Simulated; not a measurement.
# Pd (Palladium): parallel and opposed starts

Wanted: the moments of Pd (Palladium) and the energy of each order that was tried.

Calculated with an electronic-structure code; PBE; plane-wave spin-polarised DFT, collinear, default PAW files, self-consistent single point.

## 1. The structure

It takes space group Fm-3m (No. 225, cubic). Conventional cell: a = 3.893 Å, b = 3.893 Å, c = 3.893 Å, α = 90.00°, β = 90.00°, γ = 90.00°. Nearest to Pd lie 12 Pd at 2.75 Å.

## 2. Start 1: ferro +

The first start has every moment pointing the same way.

input.yaml

```yaml
crystal:
  lattice:
    - [0.0, 1.9465, 1.9465]
    - [1.9465, 0.0, 1.9465]
    - [1.9465, 1.9465, 0.0]
  atoms:
    - { symbol: Pd, position: [0.0, 0.0, 0.0], spin: 0.6 }
magnetization:
  spin_polarized: true
kpoints:
  mp_grid: { grid: [20, 20, 20] }
hamiltonian:
  xc: pbe
scf:
  occupations: { method: fermi_dirac, width: 0.1 }
  lower_state_search: "off"
checkpoint:
  write: ground.run
  compress: false
  write_wavefunctions: false
  write_every: 100000
```

Command:

```bash
$ dft run input.yaml --threads 2 --pin off --max-ram 5120MiB --backend cpu --events-out ev --progress --plain --runs-dir out
```

Numbers of over 12 decimals in the logs are rounded to 6 here.

Log:

```text
Engine: dft, aarch64-unknown-linux-gnu
Pseudopotentials: kind: paw
Pseudopotential: Pd, paw, valence charge 18, recommended cutoff 420 eV (normal), Pd.paw
Functional definition: PBE
  parameter kappa = 0.804
  parameter beta = 0.066725
  exchange = pbe_x(kappa = kappa, mu = beta*pi^2/3)
  correlation = pbe_c(beta = beta)
Crystal: 1 atoms, lattice volume = 14.750 Å³
Basis set: ecut = 420 eV, 283 PW (Γ)
Bands: 14, of which v1, the nominal top of the filled ones, is band 9 counted from 1 (8 counted from 0)
Symmetry: 48 space group operations
Space group: Fm-3m (ITA 225), of the structure as read, at distance tolerance 2.5e-5 Å
Magnetic group: BNS 225.116 (UNI 1618), of the structure as read, at distance tolerance 2.5e-5 Å
k-points: 256 of 8000
Non-local potential: Pd, projectors of the file, l = 0: 2, l = 1: 2, l = 2: 2, l = 3: 1
PAW form: soft (Blöchl's): semilocal exchange-correlation on the pseudo side does not see the compensation charge
PAW one-centre angular grid: Pd, 590 points (default); XC on 64 Gauss nodes
Initial density: superposition of atomic densities (chi_scale 0.1, normalization cell)
Starting moments: Σ|m| = 0.6 μB on 1 of 1 site
Initial wavefunctions: pseudopotential atomic-orbital guess
Functional: x = pbe(κ = 0.804, μ = 0.219515), c = pbe(β = 0.066725)
SCF iter   1: F=—  HF=-6973.761465 eV  |F-HF|=—  |Δ(HF+E_count)|=         —  Δρ=8.96e-2 (↑8.96e-2 ↓6.55e-2)  dr2=3.44e0  dr2_m=4.12e-2  M=0.360 μB ∫|m|=0.369 μB  β_m=0.30  ethr=3.10e-3  ⟨swp⟩=5.0  Hψ=37590  notcnv=0
preconditioner: auto → none  [metal: Δε(μ)=0.001 eV  Ē_g=15.596 eV  σ=0.100 eV  W_gap=0.00  n_scr=8 (ndim 8)  ℏωp=30.6 eV  f_vac=0.000  D(μ)=1.65/eV (n_scr^D=14)  sad-step TF]
SCF iter   2: F=—  HF=-6973.163295 eV  |F-HF|=—  |Δ(HF+E_count)|=   5.98e-1  Δρ=5.49e-2 (↑5.49e-2 ↓3.83e-2)  dr2=1.20e0  dr2_m=2.59e-2  M=0.329 μB ∫|m|=0.345 μB  β_m=0.30  ethr=3.10e-3  ⟨swp⟩=2.6  Hψ=15193  notcnv=0  defer=168
SCF iter   3: F=—  HF=-6972.859072 eV  |F-HF|=—  |Δ(HF+E_count)|=   3.04e-1  Δρ=1.95e-2 (↑1.37e-2 ↓1.95e-2)  dr2=3.96e-2  dr2_m=1.49e-2  M=0.313 μB ∫|m|=0.331 μB  β_m=0.30  ethr=3.10e-3  ⟨swp⟩=2.0  Hψ=11834  notcnv=0  defer=168
SCF iter   4: F=—  HF=-6972.864117 eV  |F-HF|=—  |Δ(HF+E_count)|=   5.04e-3  Δρ=9.59e-3 (↑9.59e-3 ↓7.93e-3)  dr2=8.68e-4  dr2_m=1.02e-2  M=0.295 μB ∫|m|=0.313 μB  β_m=0.30  ethr=2.20e-4  ⟨swp⟩=2.0  Hψ=17576  notcnv=0  defer=212
SCF iter   5: F=—  HF=-6972.865869 eV  |F-HF|=—  |Δ(HF+E_count)|=   1.75e-3  Δρ=7.43e-3 (↑7.23e-3 ↓7.43e-3)  dr2=8.31e-5  dr2_m=7.18e-3  M=0.278 μB ∫|m|=0.297 μB  β_m=0.30  ethr=4.82e-6  ⟨swp⟩=2.2  Hψ=9424  notcnv=0  defer=212
SCF iter   6: F=—  HF=-6972.867330 eV  |F-HF|=—  |Δ(HF+E_count)|=   1.46e-3  Δρ=6.28e-3 (↑6.28e-3 ↓6.20e-3)  dr2=2.25e-6  dr2_m=5.26e-3  M=0.263 μB ∫|m|=0.282 μB  β_m=0.30  ethr=4.62e-7  ⟨swp⟩=2.1  Hψ=11107  notcnv=0  defer=212
SCF iter   7: F=—  HF=-6972.868039 eV  |F-HF|=—  |Δ(HF+E_count)|=   7.09e-4  Δρ=5.43e-3 (↑5.41e-3 ↓5.43e-3)  dr2=8.36e-7  dr2_m=3.97e-3  M=0.249 μB ∫|m|=0.268 μB  β_m=0.30  ethr=1.25e-8  ⟨swp⟩=2.1  Hψ=11295  notcnv=0  defer=212
SCF iter   8: F=—  HF=-6972.868576 eV  |F-HF|=—  |Δ(HF+E_count)|=   5.38e-4  Δρ=4.78e-3 (↑4.78e-3 ↓4.78e-3)  dr2=2.09e-6  dr2_m=3.09e-3  M=0.237 μB ∫|m|=0.255 μB  β_m=0.30  ethr=4.65e-9  ⟨swp⟩=2.0  Hψ=11568  notcnv=0  defer=212
SCF iter   9: F=—  HF=-6972.868999 eV  |F-HF|=—  |Δ(HF+E_count)|=   4.23e-4  Δρ=4.28e-3 (↑4.28e-3 ↓4.26e-3)  dr2=8.74e-7  dr2_m=2.46e-3  M=0.225 μB ∫|m|=0.243 μB  β_m=0.30  ethr=4.65e-9  ⟨swp⟩=2.2  Hψ=11440  notcnv=0  defer=212
Mixer restart at iter 9: flushing history
spin-set hold released at iteration 9 (site moments contracting): the magnetisation degrees of freedom join the quasi-Newton model from the next iteration; the mixer history was flushed
[...]
SCF iter  11: F=—  HF=-6972.870302 eV  |F-HF|=—  |Δ(HF+E_count)|=   9.59e-4  Δρ=2.73e-3 (↑2.73e-3 ↓2.69e-3)  dr2=3.72e-7  dr2_m=9.94e-4  M=0.175 μB ∫|m|=0.189 μB  β_m=0.42  ethr=4.27e-9  ⟨swp⟩=3.0  Hψ=13863  notcnv=0  defer=212
SCF iter  12: F=—  HF=-6972.871259 eV  |F-HF|=—  |Δ(HF+E_count)|=   9.57e-4  Δρ=1.36e-3 (↑1.15e-3 ↓1.36e-3)  dr2=1.13e-5  dr2_m=2.11e-4  M=0.108 μB ∫|m|=0.119 μB  β_m=0.87  ethr=2.07e-9  ⟨swp⟩=3.1  Hψ=14845  notcnv=0  defer=212
SCF iter  13: F=—  HF=-6972.871569 eV  |F-HF|=—  |Δ(HF+E_count)|=   3.10e-4  Δρ=1.13e-3 (↑7.85e-4 ↓1.13e-3)  dr2=1.67e-5  dr2_m=1.22e-4  M=0.079 μB ∫|m|=0.086 μB  β_m=0.93  ethr=2.07e-9  ⟨swp⟩=3.1  Hψ=14691  notcnv=0  defer=212
SCF iter  14: F=—  HF=-6972.871818 eV  |F-HF|=—  |Δ(HF+E_count)|=   2.49e-4  Δρ=5.62e-4 (↑5.62e-4 ↓2.71e-4)  dr2=1.75e-5  dr2_m=2.16e-5  M=0.032 μB ∫|m|=0.034 μB  β_m=0.74  ethr=2.07e-9  ⟨swp⟩=3.3  Hψ=16224  notcnv=0  defer=212
SCF iter  15: F=—  HF=-6972.871852 eV  |F-HF|=—  |Δ(HF+E_count)|=   3.40e-5  Δρ=1.63e-4 (↑1.28e-4 ↓1.63e-4)  dr2=3.57e-7  dr2_m=2.47e-6  M=0.011 μB ∫|m|=0.012 μB  β_m=0.87  ethr=2.07e-9  ⟨swp⟩=2.7  Hψ=13126  notcnv=0  defer=212
iter 16 did not close the SCF: its close was put off for a magnetic moment that had not settled (scf_convergence_deferred on its scf_iter line)
SCF iter  16: F=-6972.871858 eV  HF=-6972.871858 eV  |F-HF|=9.45e-9  |Δ(HF+E_count)|=   5.37e-6  Δρ=1.77e-5 (↑1.55e-5 ↓1.77e-5)  dr2=1.29e-9  dr2_m=3.68e-8  M=-0.001 μB ∫|m|=0.001 μB  β_m=0.89  ethr=5.56e-10  ⟨swp⟩=1.0  Hψ=21172  notcnv=0
iter 17 did not close the SCF: its close was put off for a magnetic moment that had not settled (scf_convergence_deferred on its scf_iter line)
SCF iter  17: F=-6972.871858 eV  HF=-6972.871858 eV  |F-HF|=4.87e-10  |Δ(HF+E_count)|=   6.61e-8  Δρ=4.14e-6 (↑3.58e-6 ↓4.14e-6)  dr2=8.43e-11  dr2_m=1.92e-9  M=-0.000 μB ∫|m|=0.000 μB  β_m=0.95  ethr=7.15e-12  ⟨swp⟩=1.0  Hψ=21986  notcnv=0
SCF iter  18: F=-6972.871858 eV  HF=-6972.871858 eV  |F-HF|=4.55e-12  |Δ(HF+E_count)|=   3.69e-9  Δρ=1.90e-7 (↑1.83e-7 ↓1.90e-7)  dr2=1.40e-13  dr2_m=4.53e-12  M=0.000 μB ∫|m|=0.000 μB  ethr=1.00e-12  ⟨swp⟩=1.0  Hψ=21669  notcnv=0
WARN: the starting moments were not kept: the SCF closed with an absolute magnetisation of 1.5e-5 μB, where they sum to 0.6 μB in size (1 site). That is at most 0.1 of that sum. Measured as dr2_m measures the in/out step, that magnetisation stands 1.7e-10 eV from none, at or under the dr2_threshold of 1.0e-7 eV: it is no larger than a step whose dr2_m would equal this threshold. The system may hold no moment; this SC [...]
SCF 1 converged in 18 iterations: F = -6972.871858 eV  dr2 = 1.40e-13
  greatest PAW one-centre occupation: 0.999 electrons in one spin orbital (limit 2), on the Pd atom at site 0 (counted from 0), in its partial waves of l = 0
SCF converged after 18 iterations
Magnetization: 0.0000 μB (9.0000 up, 9.0000 down)
Absolute magnetization: 0.0000 μB (∫|ρ↑−ρ↓|, with the PAW one-centre terms)
Spin contamination: 0.0000 ħ² per cell (⟨S²⟩ above its minimum at these occupations)
Per-site moments (μB) at R_I (Å): [(1.4846125457185313e-5, 1.135516)]
Free energy (F): -6972.871858 eV
Harris-Foulkes:  -6972.871858 eV  (|F-HF|=4.55e-12)
Internal energy: -6972.807527 eV  (E = F + TS)
E sigma→0 (E₀):  -6972.839692 eV
Entropy (-TS):   -0.064331 eV (-64.331 meV/atom)
Fermi energy:    19.837531 eV
--- Per-component energies (eV) ---
  E_band       = -136.446195
  E_kinetic    = 514.014485
  E_local      = -1748.768566  (includes V_loc(G=0)·N_el)
  E_nonlocal   = 217.108244
  E_hartree    = 711.248336
  E_xc         = -168.896408
  E_vxc        = -211.933084  (∫ρ·V_xc dr)
  E_paw        = -3750.197409  (= ΣΔE_a)
  E_vpaw       = -329.364192  (= ΣTr[D̂ρ^β])
  E_aug_tail   = 0.000238  (compensation charges beyond the density's cutoff)
  E_ewald      = -2747.316447
  E_smearing   = -0.064331  (= −TS)
  E_closure    = 0.000000  (closes the sum)
  Σ components = -6972.871858   (vs F -6972.871858, Δ=0.00e0)
```

Wall time 4.5 s (2 threads of Arm Neoverse V2, shared host); peak memory 0.31 GiB.

The site moment vanishes on all atoms.

The run ends non-magnetic by the rule used here (no moment over 0.15 μB; the largest is 0.000).

## 3. Run 2 (antiferro q=(0,0,1/2) +−)

Wavevectors q are in fractions of the reciprocal vectors of the first cell as typed.

Opposed moments come next; the k mesh has the same density, so that energies compare.

The cell is doubled to 2 atoms to hold this order.

input.yaml, the sections that differ from step 2:

```yaml
crystal:
  lattice:
    - [0.0, 1.9465, 1.9465]
    - [1.9465, 0.0, 1.9465]
    - [3.893, 3.893, 0.0]
  atoms:
    - { symbol: Pd, position: [0.0, 0.0, 0.0], spin: 0.6 }
    - { symbol: Pd, position: [0.0, 0.0, 0.5], spin: -0.6 }
kpoints:
  mp_grid: { grid: [20, 20, 10] }
# magnetization, hamiltonian, scf, checkpoint: as in step 2
```

Log:

```text
[...]
Crystal: 2 atoms, lattice volume = 29.500 Å³
Basis set: ecut = 420 eV, 555 PW (Γ)
Bands: 23, of which v1, the nominal top of the filled ones, is band 18 counted from 1 (17 counted from 0)
Symmetry: 12 space group operations
[...]
k-points: 396 of 4000
[...]
Starting moments: Σ|m| = 1.2 μB on 2 of 2 sites
Starting magnetic order: antiferromagnet; a translation exchanges its spin sublattices: spin-degenerate at every k-point
[...]
SCF iter   1: F=—  HF=-13947.492143 eV  |F-HF|=—  |Δ(HF+E_count)|=         —  Δρ=8.18e-2 (↑8.18e-2 ↓8.18e-2)  dr2=6.91e0  dr2_m=2.17e-1  M=0.000 μB ∫|m|=0.425 μB  β_m=0.30  ethr=3.10e-3  ⟨swp⟩=5.1  Hψ=38717  notcnv=0
[...]
spin=Collinear: Kerker preconditioning applied to the charge; magnetization (m = ρ↑ − ρ↓) channel mixes plain (no charge-response kernel on spin).
SCF iter   2: F=—  HF=-13946.305332 eV  |F-HF|=—  |Δ(HF+E_count)|=    1.19e0  Δρ=5.05e-2 (↑5.05e-2 ↓5.05e-2)  dr2=2.40e0  dr2_m=1.35e-1  M=0.000 μB ∫|m|=0.352 μB  β_m=0.30  ethr=3.10e-3  ⟨swp⟩=2.5  Hψ=18351  notcnv=0  defer=50
[...]
SCF iter  15: F=-13945.743716 eV  HF=-13945.743716 eV  |F-HF|=0.00e0  |Δ(HF+E_count)|=  2.40e-10  Δρ=4.72e-7 (↑4.72e-7 ↓4.72e-7)  dr2=3.71e-11  dr2_m=3.08e-11  M=0.000 μB ∫|m|=0.000 μB  ethr=1.00e-12  ⟨swp⟩=1.0  Hψ=27487  notcnv=0
[...]
SCF 1 converged in 15 iterations: F = -13945.743716 eV  dr2 = 3.71e-11
[...]
SCF converged after 15 iterations
Magnetization: 0.0000 μB (18.0000 up, 18.0000 down)
Absolute magnetization: 0.0000 μB (∫|ρ↑−ρ↓|, with the PAW one-centre terms)
[...]
Per-site moments (μB) at R_I (Å): [(1.1182783322726823e-6, 1.135516), (-1.1182783322726823e-6, 1.135516)]
Free energy (F): -13945.743716 eV
[...]
Internal energy: -13945.615053 eV  (E = F + TS)
E sigma→0 (E₀):  -13945.679384 eV
Entropy (-TS):   -0.128662 eV (-64.331 meV/atom)
Fermi energy:    19.837529 eV
[...]
```

Elapsed: 8.6 s, on 2 threads; peak memory 0.53 GiB.

The site moment vanishes on all atoms.

The run ends non-magnetic by the rule used here (no moment over 0.15 μB; the largest is 0.000).

## 4. Order 3, typed as antiferro q=(0,1/2,1/2) +−

A self-consistent run from these starting moments shows which magnetic state they lead to.

This order needs a doubled cell of 2 atoms.

This run holds the same structure in another cell (b 2.753 → 5.506 Å, c 5.506 → 4.768 Å, α 60.0 → 30.0°, β 60.0 → 54.7°).

input.yaml, the sections that differ from step 3:

```yaml
crystal:
  lattice:
    - [0.0, 1.9465, 1.9465]
    - [3.893, 0.0, 3.893]
    - [3.893, 1.9465, 1.9465]
  atoms:
    - { symbol: Pd, position: [0.0, 0.0, 0.0], spin: 0.6 }
    - { symbol: Pd, position: [0.0, 0.5, 0.0], spin: -0.6 }
kpoints:
  mp_grid: { grid: [20, 10, 20] }
# magnetization, hamiltonian, scf, checkpoint: as in step 3
```

Log:

```text
[...]
Crystal: 2 atoms, lattice volume = 29.500 Å³
Basis set: ecut = 420 eV, 585 PW (Γ)
Bands: 23, of which v1, the nominal top of the filled ones, is band 18 counted from 1 (17 counted from 0)
Symmetry: 16 space group operations
[...]
k-points: 366 of 4000
[...]
Starting moments: Σ|m| = 1.2 μB on 2 of 2 sites
[...]
Magnetization: 0.0000 μB (18.0000 up, 18.0000 down)
Absolute magnetization: 0.0000 μB (∫|ρ↑−ρ↓|, with the PAW one-centre terms)
[...]
Per-site moments (μB) at R_I (Å): [(-3.008083681691942e-7, 1.135516), (3.008083681691942e-7, 1.135516)]
Free energy (F): -13945.743716 eV
[...]
Internal energy: -13945.615053 eV  (E = F + TS)
E sigma→0 (E₀):  -13945.679384 eV
Entropy (-TS):   -0.128662 eV (-64.331 meV/atom)
Fermi energy:    19.837531 eV
[...]
[key lines of the parts left out:]
SCF converged after 14 iterations
```

Elapsed: 8.4 s, on 2 threads; peak memory 0.51 GiB.

The site moment vanishes on all atoms.

The run ends non-magnetic by the rule used here (no moment over 0.15 μB; the largest is 0.000).

## 5. Outcome

```
lowest state found        : non-magnetic
starts that kept a moment : 0 of 3
```

In words: None of the 3 starts keeps a moment, so these runs find no magnetism at this level; orders in larger cells may still exist. The runs' energies spread over under 0.001 meV an atom.

Caveats: Only free energies at a smearing of 0.1 eV are compared; with states at the Fermi level the differences shift at zero width. Only 1 distinct end states were reached, which is no proof of the ground state: further patterns and wavevectors are not in the ranking. The cell is a database entry; whether it is the phase that this substance takes at low temperature was not checked, so the results belong to this structure alone. The program's own search for lower states was off in the run that this rests on.

[Logs and program files are shortened in this print: banners, set-up blocks, solver, clock and traceback lines can be left out without a mark of their own.]

[Logs are printed without paths, hosts, clocks, repeated set-up lines and the standing remarks that a program may print on its own settings, such as how far it seeks lower states.]

[Hosts, paths, dates, database ids (printed as entryN), source tags and the programs' standing remarks are cut or masked in the printed files.]

[Where a cell is said to come from a database of computed structures, the database is the Materials Project.]
